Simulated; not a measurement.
## Charge state +2 of V_O in ThSiO4 (I4_1/amd)

How does the lattice of ThSiO4 (I4_1/amd) respond to V_O at charge +2, and which states lie at the filling edge? The model is a cell of 96 host atoms with 1 O taken out.

Calculated with an electronic-structure code; plane-wave PAW DFT, PBEsol; relaxation and single points of a defect supercell at fixed charge in a uniform background.

### Step 1. Set-up

The cell holds 95 atoms: 16 Th, 16 Si and 63 O. Cell: a = 11.891 Å, b = 11.891 Å, c = 11.891 Å, α = 106.3°, β = 106.3°, γ = 116.0°. It derives from ThSiO4 (space group I4_1/amd). Nearest the centre at fractional (0.583, 0.672, 0.589): Si87 at 1.64 Å, Th86 at 2.36 Å, Th85 at 2.45 Å, O56 at 2.53 Å, O9 at 2.76 Å, O72 at 2.76 Å, O94 at 2.82 Å, O79 at 3.06 Å. The cell carries charge +2.

The host's dielectric constants go in as inputs: (3.70, 3.70, 3.93) for the electrons alone, (13.49, 13.49, 12.00) with the ions, computed on the host (DFPT, PBEsol).

The cell's shortest repeat is 11.9 Å.

### Step 2. Relaxation, PBEsol

Random displacements of about 0.05 Å break the site symmetry at the start, so that the relaxation can reach a distorted minimum if there is one. Forces are taken at the zone centre alone. The cell holds 2 electrons fewer than the neutral one, with a uniform background that keeps it neutral on the whole.

qp2.relax/input.yaml

```yaml
crystal:
  lattice:
    - [-3.56516472, 3.56516472, 3.15100378]
    - [3.56516472, -3.56516472, 3.15100378]
    - [3.56516472, 3.56516472, -3.15100378]
  atoms:
    - { symbol: Th, position: [0.5, 0.5, 0.0] }
    - { symbol: Th, position: [0.25, 0.75, 0.5] }
    - { symbol: Si, position: [0.0, 0.0, 0.0] }
    - { symbol: Si, position: [0.75, 0.25, 0.5] }
    - { symbol: O, position: [0.166937, 0.344175, 0.177237] }
    - { symbol: O, position: [0.7397, 0.416937, 0.322763] }
    - { symbol: O, position: [0.094175, 0.416937, 0.677237] }
    - { symbol: O, position: [0.166937, 0.9897, 0.822763] }
    - { symbol: O, position: [0.655825, 0.833063, 0.822763] }
    - { symbol: O, position: [0.583063, 0.2603, 0.677237] }
    - { symbol: O, position: [0.583063, 0.905825, 0.322763] }
    - { symbol: O, position: [0.0103, 0.833063, 0.177237] }
  supercell: [2, 2, 2]
  defects: [{ vacancy: 88 }]
total_charge: 2
basis:
  ecutwfc: 420
  xc_grid: 2
hamiltonian:
  xc: pbesol
  pseudopotentials: { kind: paw, paw: { folder: soft_1 }, xc_functional: pbe }
kpoints:
  mp_grid: { grid: [1, 1, 1] }
scf:
  occupations: { method: fixed }
  max_iter: 100
output:
  forces: true
  charged_corrections:
    epsilon: [3.7, 3.7, 3.93]
    static_epsilon: [13.49, 13.49, 12.0]
    defect_position: [0.583469, 0.672088, 0.588619]
relax:
  f_tol: 0.02
  max_steps: 60
  random_displacement: { amplitude: 0.05, seed: 702 }
checkpoint:
  write: "../qp2.relax.run"
  compress: false
  write_wavefunctions: true
  write_every: 100000
```

On the command line:

```sh
$ dft run input.yaml --threads 4 --pin off --max-ram 17899MiB --backend cpu --events-out ev --progress --plain --runs-dir out
```

Numbers of over 12 decimals in the logs are rounded to 6 here.

Output:

```text
[... repeated set-up lines and file paths are left out, and long positions are rounded to six places ...]
Engine: dft, aarch64-unknown-linux-gnu
Pseudopotentials: kind: paw
Pseudopotential: Th, paw, valence charge 12, recommended cutoff 420 eV (normal), soft_1/Th.paw
Pseudopotential: Si, paw, valence charge 4, recommended cutoff 420 eV (normal), soft_1/Si.paw
Pseudopotential: O, paw, valence charge 6, recommended cutoff 420 eV (normal), soft_1/O.paw
Functional definition: PBEsol
  exchange = pbesol_x
  correlation = pbesol_c
Crystal: 95 atoms, lattice volume = 1281.617 Å³
Basis set: ecut = 420 eV, 25017 PW (Γ), exchange–correlation on 160×160×160 points (8 copies of the dense FFT grid, shifted against one another)
Bands: 411, of which v1, the nominal top of the filled ones, is band 316 counted from 1 (315 counted from 0)
Symmetry: 1 space group operations
k-points: 1
Non-local potential: Th, projectors of the file, l = 0: 3, l = 1: 2, l = 2: 2, l = 3: 3
Non-local potential: Si, projectors of the file, l = 0: 2, l = 1: 2, l = 2: 1
Non-local potential: O, projectors of the file, l = 0: 2, l = 1: 2, l = 2: 1
PAW form: soft (Blöchl's): semilocal exchange-correlation on the pseudo side does not see the compensation charge
PAW frozen core: Th, regenerated for the run's functional, and the local potential with it (the file was generated under x = pbe(κ = 0.804, μ = 0.219515), c = pbe(β = 0.066725))
PAW frozen core: Si, regenerated for the run's functional, and the local potential with it (the file was generated under x = pbe(κ = 0.804, μ = 0.219515), c = pbe(β = 0.066725))
PAW frozen core: O, regenerated for the run's functional, and the local potential with it (the file was generated under x = pbe(κ = 0.804, μ = 0.219515), c = pbe(β = 0.066725))
PAW one-centre angular grid: Th, 590 points (default); XC on 64 Gauss nodes
PAW one-centre angular grid: Si, 110 points (default); XC on 64 Gauss nodes
PAW one-centre angular grid: O, 110 points (default); XC on 64 Gauss nodes
Initial density: superposition of atomic densities (chi_scale 0.1, normalization cell, long waves kept (reshape's long-wave potential 0.17 eV rms))
Initial wavefunctions: pseudopotential atomic-orbital guess
Functional: x = pbesol(κ = 0.804, μ = 0.123457), c = pbesol(β = 0.046)
SCF iter   1: F=—  HF=-254467.716391 eV  |F-HF|=—  |Δ(HF+E_count)|=         —  Δρ=6.97e-2  dr2=1.01e2  ethr=3.10e-3  ⟨swp⟩=4.0  Hψ=1318  notcnv=0  defer=91
preconditioner: auto → Resta (q_TF=auto, 2.425 Å⁻¹)  ε∞=5.6  [insulator: Δε(μ)=1.751 eV  Ē_g=11.886 eV  n_scr=312 (ndim 8)  ℏωp=25.4 eV  f_vac=0.000  ε∞_Penn≈5.6]
SCF iter   2: F=—  HF=-254445.256190 eV  |F-HF|=—  |Δ(HF+E_count)|=    2.25e1  Δρ=3.62e-2  dr2=2.65e1  ethr=3.10e-3  ⟨swp⟩=5.0  Hψ=738  notcnv=0  defer=92
SCF iter   3: F=—  HF=-254440.028866 eV  |F-HF|=—  |Δ(HF+E_count)|=    5.23e0  Δρ=2.12e-2  dr2=1.26e1  ethr=3.10e-3  ⟨swp⟩=8.0  Hψ=532  notcnv=0  defer=92
SCF iter   4: F=—  HF=-254439.737782 eV  |F-HF|=—  |Δ(HF+E_count)|=   2.91e-1  Δρ=1.48e-2  dr2=4.21e0  ethr=1.99e-3  ⟨swp⟩=4.0  Hψ=621  notcnv=0  defer=92
SCF iter   5: F=—  HF=-254439.134915 eV  |F-HF|=—  |Δ(HF+E_count)|=   6.03e-1  Δρ=6.27e-3  dr2=1.35e0  ethr=6.65e-4  ⟨swp⟩=3.0  Hψ=669  notcnv=0  defer=93
SCF iter   6: F=—  HF=-254439.102041 eV  |F-HF|=—  |Δ(HF+E_count)|=   3.29e-2  Δρ=1.04e-2  dr2=3.38e0  ethr=2.13e-4  ⟨swp⟩=4.0  Hψ=516  notcnv=0  defer=93  recentre
SCF iter   7: F=—  HF=-254439.100469 eV  |F-HF|=—  |Δ(HF+E_count)|=   1.57e-3  Δρ=5.78e-3  dr2=9.91e-1  ethr=2.13e-4  ⟨swp⟩=3.0  Hψ=429  notcnv=0  defer=93
SCF iter   8: F=—  HF=-254439.023166 eV  |F-HF|=—  |Δ(HF+E_count)|=   7.73e-2  Δρ=3.01e-3  dr2=3.92e-1  ethr=1.57e-4  ⟨swp⟩=3.0  Hψ=326  notcnv=0  defer=93
SCF iter   9: F=—  HF=-254439.285168 eV  |F-HF|=—  |Δ(HF+E_count)|=   2.62e-1  Δρ=1.59e-2  dr2=8.70e0  ethr=6.20e-5  ⟨swp⟩=4.0  Hψ=327  notcnv=0  defer=93  recentre
SCF iter  10: F=—  HF=-254439.124114 eV  |F-HF|=—  |Δ(HF+E_count)|=   1.61e-1  Δρ=1.49e-2  dr2=7.96e0  ethr=6.20e-5  ⟨swp⟩=3.0  Hψ=424  notcnv=0  defer=93
[...]
SCF iter  91: F=—  HF=-254439.020924 eV  |F-HF|=—  |Δ(HF+E_count)|=   3.52e-4  Δρ=1.30e-3  dr2=4.18e-2  ethr=3.32e-6  ⟨swp⟩=1.0  Hψ=322  notcnv=0  defer=89
SCF iter  92: F=—  HF=-254439.021295 eV  |F-HF|=—  |Δ(HF+E_count)|=   3.71e-4  Δρ=1.86e-3  dr2=1.29e-1  ethr=3.32e-6  ⟨swp⟩=1.0  Hψ=322  notcnv=0  defer=89  recentre
SCF iter  93: F=—  HF=-254439.026448 eV  |F-HF|=—  |Δ(HF+E_count)|=   5.15e-3  Δρ=1.41e-2  dr2=7.42e0  ethr=3.32e-6  ⟨swp⟩=1.0  Hψ=322  notcnv=0  defer=89
SCF iter  94: F=—  HF=-254439.021245 eV  |F-HF|=—  |Δ(HF+E_count)|=   5.20e-3  Δρ=1.80e-3  dr2=1.19e-1  ethr=3.32e-6  ⟨swp⟩=1.0  Hψ=322  notcnv=0  defer=89
SCF iter  95: F=—  HF=-254439.022169 eV  |F-HF|=—  |Δ(HF+E_count)|=   9.24e-4  Δρ=1.87e-3  dr2=1.27e-1  ethr=3.32e-6  ⟨swp⟩=1.0  Hψ=322  notcnv=0  defer=89
SCF iter  96: F=—  HF=-254439.022873 eV  |F-HF|=—  |Δ(HF+E_count)|=   7.05e-4  Δρ=1.87e-3  dr2=1.21e-1  ethr=3.32e-6  ⟨swp⟩=1.0  Hψ=322  notcnv=0  defer=89
SCF iter  97: F=—  HF=-254439.023374 eV  |F-HF|=—  |Δ(HF+E_count)|=   5.00e-4  Δρ=1.86e-3  dr2=1.16e-1  ethr=3.32e-6  ⟨swp⟩=1.0  Hψ=322  notcnv=0  defer=89
SCF iter  98: F=—  HF=-254439.024870 eV  |F-HF|=—  |Δ(HF+E_count)|=   1.50e-3  Δρ=1.88e-3  dr2=1.24e-1  ethr=3.32e-6  ⟨swp⟩=1.0  Hψ=737  notcnv=0
SCF iter  99: F=—  HF=-254439.026028 eV  |F-HF|=—  |Δ(HF+E_count)|=   1.16e-3  Δρ=1.90e-3  dr2=1.19e-1  ethr=3.32e-6  ⟨swp⟩=1.0  Hψ=737  notcnv=0
SCF iter 100: F=—  HF=-254439.027029 eV  |F-HF|=—  |Δ(HF+E_count)|=   1.00e-3  Δρ=1.91e-3  dr2=1.16e-1  ethr=3.32e-6  ⟨swp⟩=1.0  Hψ=737  notcnv=0
Error: did not converge after 100 iterations: dr2 = 1.16e-1 (threshold 1.00e-5), under the density mixer `msr1`, which `scf.mixing.algorithm: auto` chose by the deck's other keys (type `scf.mixing.algorithm: msr1` to keep it); [...]
```

Elapsed: 70 s, on 4 threads of Arm Neoverse V1, shared host; peak memory 1.7 GiB.

In the SCF lines HF is the Harris–Foulkes energy and dr2 the Hartree energy of the density residual, in eV; the loop may stop once dr2 is under the threshold and the program's other checks hold. Hψ counts applications of the Hamiltonian.

Residual by cycle:

cycle, log10 residual and a bar from the least value:
```
        1        2.0 ##############################
       10        0.9 ####################
       19       -0.7 ######
       28       -0.7 ######
       37       -0.7 ######
       46       -0.8 ######
       55        0.9 ####################
       64       -0.7 ######
       73       -0.9 #####
       82       -0.9 ####
       91       -1.4 
      100       -0.9 ####
```

No converged result was reached; the numbers in the log don't describe the system.

After 100 cycles the residual stands at 0.12, against 7.5 at cycle 51 and a least value of 0.021. The cap of 100 cycles in the input ended the loop.

The program's message: “Error: did not converge after 100 iterations: dr2 = 1.16e-1 (threshold 1.00e-5), under the density mixer `msr1`, which `scf.mixing.algorithm: auto` chose by the deck's other keys (type `scf.mixing.alg …”

### Step 3. Relaxation

Random displacements of about 0.05 Å break the site symmetry at the start, so that the relaxation can reach a distorted minimum if there is one. Forces are taken at the zone centre alone. The cell holds 2 electrons fewer than the neutral one, with a uniform background that keeps it neutral on the whole.

The mend: a small smearing, so that levels that cross can share an electron.

qp2.relax_smeared/input.yaml, as its differences from qp2.relax/input.yaml of step 2:

```diff
@@ -30,3 +30,3 @@
 scf:
-  occupations: { method: fixed }
+  occupations: { method: fermi_dirac, width: 0.01 }
   max_iter: 100
@@ -43,3 +43,3 @@
 checkpoint:
-  write: "../qp2.relax.run"
+  write: "../qp2.relax_smeared.run"
   compress: false
```

Output:

```text
[...]
Crystal: 95 atoms, lattice volume = 1281.617 Å³
Basis set: ecut = 420 eV, 25017 PW (Γ), exchange–correlation on 160×160×160 points (8 copies of the dense FFT grid, shifted against one another)
Bands: 411, of which v1, the nominal top of the filled ones, is band 316 counted from 1 (315 counted from 0)
Symmetry: 1 space group operations
k-points: 1
[...]
SCF iter   1: F=—  HF=-254467.717727 eV  |F-HF|=—  |Δ(HF+E_count)|=         —  Δρ=6.97e-2  dr2=1.01e2  ethr=3.10e-3  ⟨swp⟩=5.0  Hψ=1535  notcnv=0  defer=34
[...]
SCF iter  18: F=-254439.039299 eV  HF=-254439.039300 eV  |F-HF|=7.43e-7  |Δ(HF+E_count)|=   2.66e-7  Δρ=4.46e-6  dr2=8.70e-7  ethr=1.58e-9  ⟨swp⟩=3.0  Hψ=921  notcnv=0
SCF 1 converged in 18 iterations: F = -254439.039299 eV  dr2 = 8.70e-7
[...]
relax step   1: F+E_penalty+E_count = -254439.03929906 eV  Δ(F+E_penalty+E_count) = +0.000e0 eV  max|allowed force component| = 3.550e0 eV/Å  Δτ_max = 0.0000 Å  (18 SCF iters, dr2 threshold 1.00e-5 eV, accepted)
[... the SCF cycles and remarks between the steps are left out from here to the last step ...]
relax step   2: F+E_penalty+E_count = -254441.52570048 eV  Δ(F+E_penalty+E_count) = -2.486e0 eV  max|allowed force component| = 3.235e0 eV/Å  Δτ_max = 0.1949 Å  (8 SCF iters, dr2 threshold 1.00e-4 eV, accepted)
relax step   3: F+E_penalty+E_count = -254443.29367548 eV  Δ(F+E_penalty+E_count) = -1.768e0 eV  max|allowed force component| = 1.924e0 eV/Å  Δτ_max = 0.1914 Å  (6 SCF iters, dr2 threshold 1.00e-4 eV, accepted)
relax step   4: F+E_penalty+E_count = -254443.85164538 eV  Δ(F+E_penalty+E_count) = -5.580e-1 eV  max|allowed force component| = 7.610e-1 eV/Å  Δτ_max = 0.1947 Å  (6 SCF iters, dr2 threshold 1.00e-4 eV, accepted)
relax step   5: F+E_penalty+E_count = -254443.99474191 eV  Δ(F+E_penalty+E_count) = -1.431e-1 eV  max|allowed force component| = 3.452e-1 eV/Å  Δτ_max = 0.1983 Å  (6 SCF iters, dr2 threshold 9.06e-5 eV, accepted)
relax step   6: F+E_penalty+E_count = -254444.03572274 eV  Δ(F+E_penalty+E_count) = -4.098e-2 eV  max|allowed force component| = 2.811e-1 eV/Å  Δτ_max = 0.0851 Å  (6 SCF iters, dr2 threshold 1.86e-5 eV, accepted)
relax step   7: F+E_penalty+E_count = -254444.05312631 eV  Δ(F+E_penalty+E_count) = -1.740e-2 eV  max|allowed force component| = 1.953e-1 eV/Å  Δτ_max = 0.0809 Å  (6 SCF iters, dr2 threshold 1.63e-5 eV, accepted)
relax step   8: F+E_penalty+E_count = -254444.07359601 eV  Δ(F+E_penalty+E_count) = -2.047e-2 eV  max|allowed force component| = 1.560e-1 eV/Å  Δτ_max = 0.0777 Å  (6 SCF iters, dr2 threshold 1.84e-5 eV, accepted)
relax step   9: F+E_penalty+E_count = -254444.20724815 eV  Δ(F+E_penalty+E_count) = -1.337e-1 eV  max|allowed force component| = 7.371e-1 eV/Å  Δτ_max = 0.1952 Å  (7 SCF iters, dr2 threshold 1.17e-5 eV, accepted)
relax step  10: F+E_penalty+E_count = -254444.43686042 eV  Δ(F+E_penalty+E_count) = -2.296e-1 eV  max|allowed force component| = 7.127e-1 eV/Å  Δτ_max = 0.1965 Å  (6 SCF iters, dr2 threshold 1.00e-4 eV, accepted)
relax step  11: F+E_penalty+E_count = -254444.50392330 eV  Δ(F+E_penalty+E_count) = -6.706e-2 eV  max|allowed force component| = 1.215e0 eV/Å  Δτ_max = 0.1915 Å  (6 SCF iters, dr2 threshold 1.00e-4 eV, accepted)
relax step  12: F+E_penalty+E_count = -254444.59342142 eV  Δ(F+E_penalty+E_count) = -8.950e-2 eV  max|allowed force component| = 2.177e-1 eV/Å  Δτ_max = 0.1395 Å  (5 SCF iters, dr2 threshold 1.00e-4 eV, accepted)
relax step  13: F+E_penalty+E_count = -254444.60819147 eV  Δ(F+E_penalty+E_count) = -1.477e-2 eV  max|allowed force component| = 7.790e-2 eV/Å  Δτ_max = 0.0573 Å  (6 SCF iters, dr2 threshold 2.96e-6 eV, accepted)
SCF iter   1: F=—  HF=-254444.607625 eV  |F-HF|=—  |Δ(HF+E_count)|=         —  Δρ=4.70e-4  dr2=2.15e-3  ethr=2.91e-6  ⟨swp⟩=5.0  Hψ=982  notcnv=0  defer=88
[...]
SCF iter   7: F=-254444.609508 eV  HF=-254444.609508 eV  |F-HF|=1.15e-8  |Δ(HF+E_count)|=   8.61e-9  Δρ=1.12e-6  dr2=1.58e-8  ethr=1.58e-11  ⟨swp⟩=4.0  Hψ=1347  notcnv=0
SCF 14 converged in 7 iterations: F = -254444.609508 eV  dr2 = 1.58e-8
relax step  14: F+E_penalty+E_count = -254444.60950808 eV  Δ(F+E_penalty+E_count) = -1.317e-3 eV  max|allowed force component| = 1.465e-2 eV/Å  Δτ_max = 0.0082 Å  (7 SCF iters, accepted)
NSCF: frozen V_eff on 1 k-points
the band table was solved once a step of the walk had ended and its energy, with any forces and stress, was formed, with the checks that follow a solve (1768 applications of the Hamiltonian). They found nothing against the state; [...]
SCF converged after 7 iterations
Free energy (F): -254444.609508 eV
[...]
Internal energy: -254444.609508 eV  (E = F + TS)
E sigma→0 (E₀):  -254444.609508 eV
Fermi energy:    9.693529 eV
[...]
--- Forces (eV/Å), atoms counted from 1 ---
  atom   1  Th     0.00063699     0.00095279    -0.00111250
  atom   2  Th    -0.00206022     0.00565061     0.00188697
  [... 6 atoms left out ...]
  atom   9  O      0.00074166    -0.00628016    -0.00328915
  [... 32 atoms left out ...]
  atom  42  O      0.00207863     0.00133551    -0.00488489
  [... 13 atoms left out ...]
  atom  56  O     -0.00514208    -0.00078878    -0.00734110
  [... 15 atoms left out ...]
  atom  72  O      0.00056454     0.00530250    -0.00126207
  [... 6 atoms left out ...]
  atom  79  O      0.00009362    -0.01154976     0.00079936
  [... 5 atoms left out ...]
  atom  85  Th    -0.00512219    -0.00024953     0.00501613
  atom  86  Th    -0.00349709    -0.00004452     0.00752475
  atom  87  Si    -0.00605600     0.00453764     0.01340788
  [... 2 atoms left out ...]
  atom  90  O      0.00110776    -0.00060487    -0.00556469
  [... 3 atoms left out ...]
  atom  94  O      0.00526453    -0.00029922    -0.00151420
  [... 1 atom left out ...]
  max |Σ_I F_I| component: 6.16e-5 eV/Å
--- Charged-cell corrections in eV (Makov–Payne, q = +2.000 e, ε = [13.490, 13.490, 12.000]) ---
  F (periodic)     = -254444.609508  (uncorrected; the corrections below are reported, never added to it)
  E_corr1          = +0.590221  (monopole, q²α_M/2ε̄L, of the cell on which ε is isotropic)
  F Makov-Payne    = -254444.019287  (F + E_corr1; no measured alignment; for a localised charge, not one spread in a band: unchecked)
  no potential alignment in this run, which stands beside a crystal: run the host's input off dft write-host-input, and read the two finished runs by dft place-levels (neither reads a slab, a wire or a sheet, whose cell leaves a vacuum)
--- Band table (eV) ---
[...]
--- Relaxed structure (14 steps of the walk, 14 accepted, 0 SCFs on fresh bases) ---
  F+E_penalty+E_count = -254444.60950808 eV   max|allowed force component| = 1.465e-2 eV/Å
  atoms:
    - { symbol: Th, position: [0.250740, 0.251788, -0.000376] }
    - { symbol: Th, position: [0.125022, 0.376078, 0.251787] }
    [... 6 atoms left out ...]
    - { symbol: O, position: [0.323017, 0.409826, 0.408416] }
    [... 32 atoms left out ...]
    - { symbol: O, position: [0.373844, 0.708003, 0.659925] }
    [... 13 atoms left out ...]
    - { symbol: O, position: [0.576453, 0.481062, 0.404852] }
    [... 15 atoms left out ...]
    - { symbol: O, position: [0.501569, 0.409815, 0.586997] }
    [... 6 atoms left out ...]
    - { symbol: O, position: [0.547618, 0.708303, 0.346267] }
    [... 5 atoms left out ...]
    - { symbol: Th, position: [0.752079, 0.743640, 0.491772] }
    - { symbol: Th, position: [0.625945, 0.883626, 0.757896] }
    - { symbol: Si, position: [0.453612, 0.390283, 0.436851] }
    [... 2 atoms left out ...]
    - { symbol: O, position: [0.548300, 0.708068, 0.834419] }
    [... 3 atoms left out ...]
    - { symbol: O, position: [0.783990, 0.940828, 0.657070] }
    [... 1 atom left out ...]
```

Wall time 3.2 min (4 threads); peak memory 1.9 GiB.

The steps of the relaxation:

```tsv
step	energy less that of the first step (eV)	largest force component (eV/Å)
1	0.0000	3.5495
2	-2.4864	3.2352
3	-4.2544	1.9241
4	-4.8123	0.7610
5	-4.9554	0.3452
6	-4.9964	0.2811
7	-5.0138	0.1953
8	-5.0343	0.1560
9	-5.1679	0.7371
10	-5.3976	0.7127
11	-5.4646	1.2153
12	-5.5541	0.2177
13	-5.5689	0.0779
14	-5.5702	0.0147
```

The atoms that moved most (Å, from the sites as typed, ahead of the random displacement, the mean shift of all atoms taken out):

```tsv
atom	dx	dy	dz	length
Si87	-0.897	0.000	-0.591	1.074
O10	0.218	0.000	0.750	0.781
O55	-0.222	0.013	0.128	0.256
O6	-0.221	-0.013	0.128	0.256
Th13	0.195	0.000	-0.122	0.230
Si4	-0.118	0.000	0.175	0.211
O35	0.149	0.000	-0.044	0.155
Th50	-0.122	0.000	0.086	0.149
```

The largest force component ends at 0.0147 eV/Å, within the tolerance of 0.02 eV/Å. The energy fell by 5.57 eV, counted from the randomly displaced start.

The atoms nearest to the centre after the run:

```tsv
atom	distance (Å)
Th86	2.471
Th85	2.534
O56	2.624
O94	2.707
Si87	2.715
O9	2.822
O72	2.823
O79	2.973
O89	2.976
O42	3.005
O90	3.007
```

Among the atoms that came to bonding distance: Si87–O10 1.75 Å (from 3.49).

[end of part 1 of 2]

[Logs are printed without paths, hosts, clocks, repeated set-up lines and the standing remarks that a program may print on its own settings, such as how far it seeks lower states.]

[Hosts, paths, dates, database ids (printed as entryN), source tags and the programs' standing remarks are cut or masked in the printed files.]

[A defect's name tells the site on which it was built; relaxed atoms can leave that site.]

[For some hosts the program warned that the k-mesh of the response run may be too coarse for force constants and the static dielectric constant; such warnings are not shown here.]
